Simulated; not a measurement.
## ZrCl (model structure): what the settings do to the optical spectrum

Aim: to see which settings the spectrum of ZrCl (model structure) depends on, and what each costs. The structure is a model built here, which may or may not match a known phase.

Method: DFT, PBE, plane-wave PAW, default files, scalar-relativistic, independent-particle optical response without local fields.

## Step 1: Starting point

The cell holds 4 atoms: 2 Zr and 2 Cl. Its edges and angles: a = 3.265 Å, b = 3.265 Å, c = 35.786 Å, α = 90.0°, β = 90.0°, γ = 120.0°. All Br replaced by Cl in a single layer of ZrBr. Vacuum lies along c. The height across the vacuum is the one that the program set for its solve, not the one typed.

As a file:

```cif
data_structure
_symmetry_space_group_name_H-M 'P 1'
_symmetry_Int_Tables_number 1
_cell_length_a 3.2647
_cell_length_b 3.2647
_cell_length_c 35.7861
_cell_angle_alpha 90.000
_cell_angle_beta 90.000
_cell_angle_gamma 120.000
_cell_volume 330.32
loop_
_atom_site_label
_atom_site_type_symbol
_atom_site_fract_x
_atom_site_fract_y
_atom_site_fract_z
_atom_site_occupancy
Zr1 Zr 0.00000 0.00000 0.34472 1
Zr2 Zr 0.33333 0.66667 0.27958 1
Cl3 Cl 0.00000 0.00000 0.22842 1
Cl4 Cl 0.33333 0.66667 0.39588 1
```

## Step 2: Relaxation

Spectra hang on bond lengths, so the cell is first brought to its minimum.

This step: DFT, PBE, plane-wave PAW, default files, scalar-relativistic, relaxation.

File input.yaml:

```yaml
crystal:
  lattice:
    - [3.2646886, 0.0, 0.0]
    - [-1.63234431, 2.82730327, 0.0]
    - [0.0, 0.0, 22.34130055]
  atoms:
    - { symbol: Zr, position: [0.0, 0.0, 0.55217765] }
    - { symbol: Zr, position: [0.33333333, 0.66666667, 0.44782235] }
    - { symbol: Cl, position: [0.0, 0.0, 0.36587472] }
    - { symbol: Cl, position: [0.33333333, 0.66666667, 0.63412528] }
  periodic: [true, true, false]
kpoints:
  mp_grid: { grid: [9, 9, 1] }
scf:
  occupations: { method: fermi_dirac, width: 0.05 }
hamiltonian:
  xc: pbe
  pseudopotentials: { kind: paw }
output:
  forces: true
  stress: true
relax:
  f_tol: 0.02
  max_steps: 50
  cell: {}
```

Command:

```
dft run input.yaml --threads 4 --pin off --max-ram 8192MiB --backend cpu --events-out ev --progress --plain --runs-dir out
```

Numbers of over 12 decimals in the logs are rounded to 6 here.

The program printed:

```text
[...]
cell:  # Å, volume = 348.0792 Å³
    - [3.351323, 5.926713853393542e-9, 0]
    - [-1.675662, 2.902331, 0]
    - [0, 0, 35.786133]
  atoms:
    - { symbol: Zr, position: [2.247011088767043e-17, -1.574771755534842e-17, 0.347309] }
    - { symbol: Zr, position: [0.333333, 0.666667, 0.276992] }
    - { symbol: Cl, position: [1.972280080351077e-17, -1.6483857072106216e-17, 0.226706] }
    - { symbol: Cl, position: [0.333333, 0.666667, 0.397594] }
[key lines of the parts left out:]
SCF converged after 6 iterations
Free energy (F): -10531.666010 eV
Fermi energy:    -4.499384 eV
P = ½ c Tr σ = -0.0062 N/m
```

It took 6.5 s on 4 threads of AMD EPYC 9R14 (Zen 4), shared host; peak memory 0.72 GiB; 22 s of CPU time.

With the open boundary the program solves in a cell lengthened to 35.8 Å along the normal; volumes below are of that cell.

Step by step:

```
step  energy less that of the first step (eV)  largest force component (eV/Å)  volume (Å³)
   1                                   0.0000                          1.5665       330.32
   2                                  -0.0837                          1.3587       339.87
   3                                  -0.2193                          0.1819       345.08
   4                                  -0.2241                          0.0174       349.12
   5                                  -0.2244                          0.0135       348.08
  6*                                  -0.2248                          0.0133       348.08
```

Relaxation steps marked * repeat the geometry before them on a plane-wave basis chosen anew for their cell, so energy and pressure can jump there.

The run keeps the 12 symmetry operations that it works with, so distortions that break them were not tested.

```
cell as run  before  after  change
      a (Å)   3.265  3.351  +2.7 %
      b (Å)   3.265  3.351  +2.7 %
```

The atoms that moved most (Å, along periodic axes as changes of fractional coordinates times the final cell, across vacuum about the mean position):

```
atom     dx     dy      dz  length
 Zr2  0.000  0.000  -0.092   0.092
 Zr1  0.000  0.000   0.092   0.092
 Cl4  0.000  0.000   0.061   0.061
 Cl3  0.000  0.000  -0.061   0.061
```

Final coordinates:

```cif
data_structure
_symmetry_space_group_name_H-M 'P 1'
_symmetry_Int_Tables_number 1
_cell_length_a 3.3513
_cell_length_b 3.3513
_cell_length_c 35.7861
_cell_angle_alpha 90.000
_cell_angle_beta 90.000
_cell_angle_gamma 120.000
_cell_volume 348.08
loop_
_atom_site_label
_atom_site_type_symbol
_atom_site_fract_x
_atom_site_fract_y
_atom_site_fract_z
_atom_site_occupancy
Zr1 Zr 0.00000 0.00000 0.34731 1
Zr2 Zr 0.33333 0.66667 0.27699 1
Cl3 Cl 0.00000 0.00000 0.22671 1
Cl4 Cl 0.33333 0.66667 0.39759 1
```

The relaxation ends with a largest force component of 0.013 eV/Å.

## Step 3: Spectrum

With the density converged, the vertical transitions are summed over the zone.

This step: DFT, PBE, plane-wave PAW, default files, scalar-relativistic, independent-particle optical response without local fields.

File input.yaml:

```yaml
crystal:
  lattice:
    - [3.3513234838, 5.9e-09, 0.0]
    - [-1.675661747, 2.9023312703, 0.0]
    - [0.0, 0.0, 21.12]
  atoms:
    - { symbol: Zr, position: [0.0, 0.0, 0.5595733213] }
    - { symbol: Zr, position: [0.3333333333, 0.6666666667, 0.4404266787] }
    - { symbol: Cl, position: [0.0, 0.0, 0.3552220113] }
    - { symbol: Cl, position: [0.3333333333, 0.6666666667, 0.6447779887] }
kpoints:
  mp_grid: { grid: [12, 12, 1] }
scf:
  occupations: { method: fermi_dirac, width: 0.05 }
hamiltonian:
  xc: pbe
  pseudopotentials: { kind: paw }
output:
  optics:
    e_range: [0, 10]
    de: 0.05
    sigma: 0.1
    drude_damping: 0.03
    nscf_kmesh: { grid: [21, 21, 1] }
    bands: { spectra_wanted_up_to: 10 }
```

The program printed:

```text
[...]
Crystal: 4 atoms, lattice volume = 205.427 Å³
Basis set: ecut = 420 eV, 4043 PW (Γ)
Bands: 23, of which v1, the nominal top of the filled ones, is band 19 counted from 1 (18 counted from 0)
[...]
k-points: 19 of 144
[...]
SCF 1 converged in 10 iterations: F = -10531.666442 eV  dr2 = 9.36e-12
[...]
SCF converged after 10 iterations
Free energy (F): -10531.666442 eV
[...]
Fermi energy:    1.901837 eV
[...]
(head of the table of spectra)
# intraband_term = drude
# n_periodic_directions = 2
# eps1_interband_at_0(xx yy zz xy xz yz) = 29.887285 29.887285 7.027432 0.000000 0.000000 -0.000000
# eps1_interband_at_0_completed(xx yy zz) = 29.914728 29.914728 7.051556
# k_sum = mesh_cells
# eps2_relative_error = 0.0041
# drude_weight_relative_error = 0.0057
# eps1_interband_at_0_relative_error = 0.0072
# f_sum_interband_n_eff(xx yy zz) = 29.015851 29.015851 29.791398
# f_sum_interband_n_eff_momentum_only(xx yy zz) = 31.250507 31.250507 32.123120
# fermi_ev = 1.896754
# fermi_mp_grid = 21 21 1
# fermi_mp_shift = 0 0 0
# occupation_method = fermi_dirac
# smearing_width_ev = 5e-2
# drude_damping_ev = 3e-2
# drude_plasma_energy_squared_ev2(xx yy zz xy xz yz) = 3.187317 3.187317 0.000000 -0.000000 0.000000 0.000000
# drude_plasma_energy_ev(xx yy zz) = 1.785306 1.785306 0.000000
# f_sum_intraband_n_eff(xx yy zz) = 0.474863 0.474863 0.000000
# f_sum_n_eff(xx yy zz) = 29.490714 29.490714 29.791398 of n_electrons = 38.000000
```

Run time: 29 s. Hardware: 4 threads; peak memory 1.5 GiB.

Read-outs, printed or worked out from the files:

| Item | Value |
| --- | --- |
| strongest absorbance peak | 7.969 eV |
| peak absorbance | 17.34 % |
| bands summed | 56 |
| spectra valid up to | 15.50 eV |
| program's estimate of the k-sum error in Im epsilon | 0.41 % |
| electrons in the f-sum | 29.49 |

The absorbance of the free sheet, E ∥ x or y has structure finer than the step of the table below, so its rows give means over 0.25 eV, whole bins alone (the curve runs from 0.3 to 10 eV). Peaks (eV: height): 1.100: 12.6, 1.850: 16.9, 4.200: 16.9, 5.600: 13.5, 7.500: 16.1, 7.950: 17.3, 8.700: 16.5.

The absorbance of the free sheet, E ∥ x or y by photon energy; means over each step:

photon energy (eV), absorbance of the free sheet, E ∥ x or y (%) and a bar from the least value:
```
     0.50        3.1 
     0.75        5.3 #####
     1.00       10.5 #################
     1.25        9.8 ###############
     1.50       10.3 ################
     1.75       13.9 #########################
     2.00       12.2 #####################
     2.25        8.1 ###########
     2.50        5.8 ######
     2.75        6.2 #######
     3.00        6.5 ########
     3.25        5.2 #####
     3.50        4.6 ###
     3.75        8.4 ############
     4.00       12.7 ######################
     4.25       16.1 #############################
     4.50       12.6 ######################
     4.75       10.2 ################
     5.00       11.1 ##################
     5.25       12.1 ####################
     5.50       12.5 #####################
     5.75       10.5 #################
     6.00        4.8 ####
     6.25        4.1 ##
     6.50        5.5 #####
     6.75        6.3 #######
     7.00       10.2 ################
     7.25       12.4 #####################
     7.50       15.5 ############################
     7.75       14.8 ###########################
     8.00       16.3 ##############################
     8.25       12.5 #####################
     8.50       14.4 ##########################
     8.75       16.1 #############################
     9.00       14.0 #########################
     9.25       12.0 ####################
     9.50       10.0 ################
     9.75       10.1 ################
```

## Step 4: Open boundary along the normal

A sheet's results per area should not hang on the cell's height; this step tests that.

Changes to input.yaml since step 3:

```diff
@@ -10,2 +10,3 @@
     - { symbol: Cl, position: [0.3333333333, 0.6666666667, 0.6447779887] }
+  periodic: [true, true, false]
 kpoints:
```

The program printed:

```text
[...]
Crystal: 4 atoms, lattice volume = 350.459 Å³
Basis set: ecut = 420 eV, 6937 PW (Γ)
Bands: 23, of which v1, the nominal top of the filled ones, is band 19 counted from 1 (18 counted from 0)
[...]
k-points: 19 of 144
[...]
SCF 1 converged in 11 iterations: F = -10531.666478 eV  dr2 = 9.32e-13
[...]
SCF converged after 11 iterations
Free energy (F): -10531.666478 eV
[...]
Fermi energy:    -4.469199 eV
[...]
(head of the table of spectra)
# intraband_term = drude
# n_periodic_directions = 2
[...]
# eps1_interband_at_0_completed(xx yy zz) = 17.950087 17.950087 4.547602
# k_sum = mesh_cells
# eps2_relative_error = 0.0040
# drude_weight_relative_error = 0.0055
# eps1_interband_at_0_relative_error = 0.0071
# f_sum_interband_n_eff(xx yy zz) = 29.230172 29.230172 29.975236
# f_sum_interband_n_eff_momentum_only(xx yy zz) = 31.547846 31.547846 32.376395
# fermi_ev = -4.474280
# fermi_mp_grid = 21 21 1
# fermi_mp_shift = 0 0 0
# occupation_method = fermi_dirac
# smearing_width_ev = 5e-2
# drude_damping_ev = 3e-2
[...]
# drude_plasma_energy_ev(xx yy zz) = 1.366851 1.366851 0.000000
# f_sum_intraband_n_eff(xx yy zz) = 0.474860 0.474860 0.000000
# f_sum_n_eff(xx yy zz) = 29.705032 29.705032 29.975236 of n_electrons = 38.000000
```

It took 55 s on 4 threads; peak memory 2 GiB.

This step gave:

| Item | Value |
| --- | --- |
| strongest absorbance peak | 7.967 eV |
| peak absorbance | 17.29 % |
| bands summed | 66 |
| spectra valid up to | 15.82 eV |
| program's estimate of the k-sum error in Im epsilon | 0.4 % |
| electrons in the f-sum | 29.71 |

The absorbance of the free sheet has structure finer than the step of the table below, so its rows give means over 0.25 eV, whole bins alone (the curve runs from 0.3 to 10 eV). Peaks (eV: height): base run 1.100: 12.6, 1.850: 16.9, 4.200: 16.9, 5.600: 13.5, 7.500: 16.1, 7.950: 17.3, 8.700: 16.5; open boundary along the normal 1.100: 12.6, 1.850: 16.9, 4.200: 16.9, 5.600: 13.5, 7.500: 16.0, 7.950: 17.3, 8.750: 16.5.

The runs together. Table of absorbance of the free sheet by photon energy; means over each step:

```
photon energy (eV)  base run (%)  open boundary along the normal (%)
              0.50          3.09                                3.09
              0.75          5.30                                5.30
              1.00          10.5                                10.5
              1.25          9.84                                9.84
              1.50          10.3                                10.3
              1.75          13.9                                13.9
              2.00          12.2                                12.2
              2.25          8.12                                8.12
              2.50          5.84                                5.83
              2.75          6.25                                6.25
              3.00          6.46                                6.46
              3.25          5.24                                5.24
              3.50          4.60                                4.60
              3.75          8.39                                8.39
              4.00          12.7                                12.7
              4.25          16.1                                16.1
              4.50          12.6                                12.6
              4.75          10.2                                10.2
              5.00          11.1                                11.1
              5.25          12.1                                12.1
              5.50          12.5                                12.5
              5.75          10.5                                10.5
              6.00          4.78                                4.78
              6.25          4.11                                4.11
              6.50          5.45                                5.45
              6.75          6.31                                6.31
              7.00          10.2                                10.2
              7.25          12.4                                12.5
              7.50          15.5                                15.5
              7.75          14.8                                14.8
              8.00          16.3                                16.4
              8.25          12.5                                12.8
              8.50          14.4                                14.1
              8.75          16.1                                16.0
              9.00          14.0                                13.9
              9.25          12.0                                12.5
              9.50          10.0                                10.2
              9.75          10.1                                10.1
```

The strongest peak stays at 7.97 eV, at 1.9 times the base run's time.

## Step 5: Biaxial strain, x -2.0 %, y -2.0 %

Deforming the cell changes overlaps and with them gaps and oscillator strengths.

input.yaml, the sections that differ from step 4:

```yaml
crystal:
  lattice:
    - [3.2842970141, 5.8e-09, 0.0]
    - [-1.6421485121, 2.8442846449, 0.0]
    - [0.0, 0.0, 21.12]
  atoms:
    - { symbol: Zr, position: [0.0, 0.0, 0.5595733213] }
    - { symbol: Zr, position: [0.3333333333, 0.6666666667, 0.4404266787] }
    - { symbol: Cl, position: [0.0, 0.0, 0.3552220113] }
    - { symbol: Cl, position: [0.3333333333, 0.6666666667, 0.6447779887] }
output:
  optics:
    e_range: [0, 10]
    de: 0.05
    sigma: 0.1
    drude_damping: 0.03
    nscf_kmesh: { grid: [24, 24, 1] }
    bands: { spectra_wanted_up_to: 10 }
# kpoints, scf, hamiltonian: as in step 4
```

The program printed:

```text
[...]
Crystal: 4 atoms, lattice volume = 197.292 Å³
Basis set: ecut = 420 eV, 3947 PW (Γ)
Bands: 23, of which v1, the nominal top of the filled ones, is band 19 counted from 1 (18 counted from 0)
[...]
k-points: 19 of 144
[...]
SCF 1 converged in 10 iterations: F = -10531.621041 eV  dr2 = 8.69e-12
[...]
SCF converged after 10 iterations
Free energy (F): -10531.621041 eV
[...]
Fermi energy:    2.152101 eV
[...]
(head of the table of spectra)
# intraband_term = drude
# n_periodic_directions = 2
[...]
# eps1_interband_at_0_completed(xx yy zz) = 37.462288 37.462288 6.910645
# k_sum = mesh_cells
# eps2_relative_error = 0.0018
# drude_weight_relative_error = 0.0051
# eps1_interband_at_0_relative_error = 0.0150
# f_sum_interband_n_eff(xx yy zz) = 29.024670 29.024670 29.839878
# f_sum_interband_n_eff_momentum_only(xx yy zz) = 31.282896 31.282896 32.208834
# fermi_ev = 2.144030
# fermi_mp_grid = 24 24 1
# fermi_mp_shift = 0 0 0
# occupation_method = fermi_dirac
# smearing_width_ev = 5e-2
# drude_damping_ev = 3e-2
[...]
# drude_plasma_energy_ev(xx yy zz) = 1.895985 1.895985 0.000000
# f_sum_intraband_n_eff(xx yy zz) = 0.514357 0.514357 0.000000
# f_sum_n_eff(xx yy zz) = 29.539027 29.539027 29.839878 of n_electrons = 38.000000
```

Wall time 32 s (4 threads); peak memory 1.7 GiB.

Read-outs, printed or worked out from the files:

```
strongest absorbance peak                           : 8.201 eV
peak absorbance                                     : 18.81 %
bands summed                                        : 55
spectra valid up to                                 : 15.32 eV
program's estimate of the k-sum error in Im epsilon : 0.18 %
electrons in the f-sum                              : 29.54
```

The atoms keep their fractional positions in the strained cell; they aren't relaxed.

The absorbance of the free sheet has structure finer than the step of the table below, so its rows give means over 0.5 eV, whole bins alone (the curve runs from 0.3 to 10 eV). Peaks (eV: height): base run 1.10: 12.6, 1.85: 16.9, 4.20: 16.9, 5.60: 13.5, 7.50: 16.1, 7.95: 17.3, 8.70: 16.5; biaxial strain, x -2.0 %, y -2.0 % 1.15: 12.9, 1.90: 16.7, 4.35: 16.6, 5.55: 13.8, 8.20: 18.8, 8.95: 17.4.

The runs together. The absorbance of the free sheet by photon energy; means over each step:

```
photon energy (eV)  base run (%)  biaxial strain, x -2.0 %, y -2.0 % (%)
               1.0          9.52                                    9.29
               1.5          10.3                                    11.1
               2.0          12.3                                    12.9
               2.5          6.32                                    6.64
               3.0          6.29                                    6.67
               3.5          5.20                                    6.07
               4.0          12.9                                    11.5
               4.5          12.8                                    14.4
               5.0          11.1                                    10.6
               5.5          12.4                                    12.5
               6.0          5.51                                    8.81
               6.5          5.19                                    4.97
               7.0          9.63                                    8.35
               7.5          14.8                                    12.7
               8.0          15.2                                    16.5
               8.5          14.4                                    14.1
               9.0          14.1                                    15.8
               9.5          10.3                                    12.4
```

The strongest peak goes from 7.97 to 8.20 eV, at about the same cost.

(Continued in part 2 of 2.)

[Logs are printed without paths, hosts, clocks, repeated set-up lines and the standing remarks that a program may print on its own settings, such as how far it seeks lower states.]

[Hosts, paths, dates, database ids (printed as entryN), source tags and the programs' standing remarks are cut or masked in the printed files.]
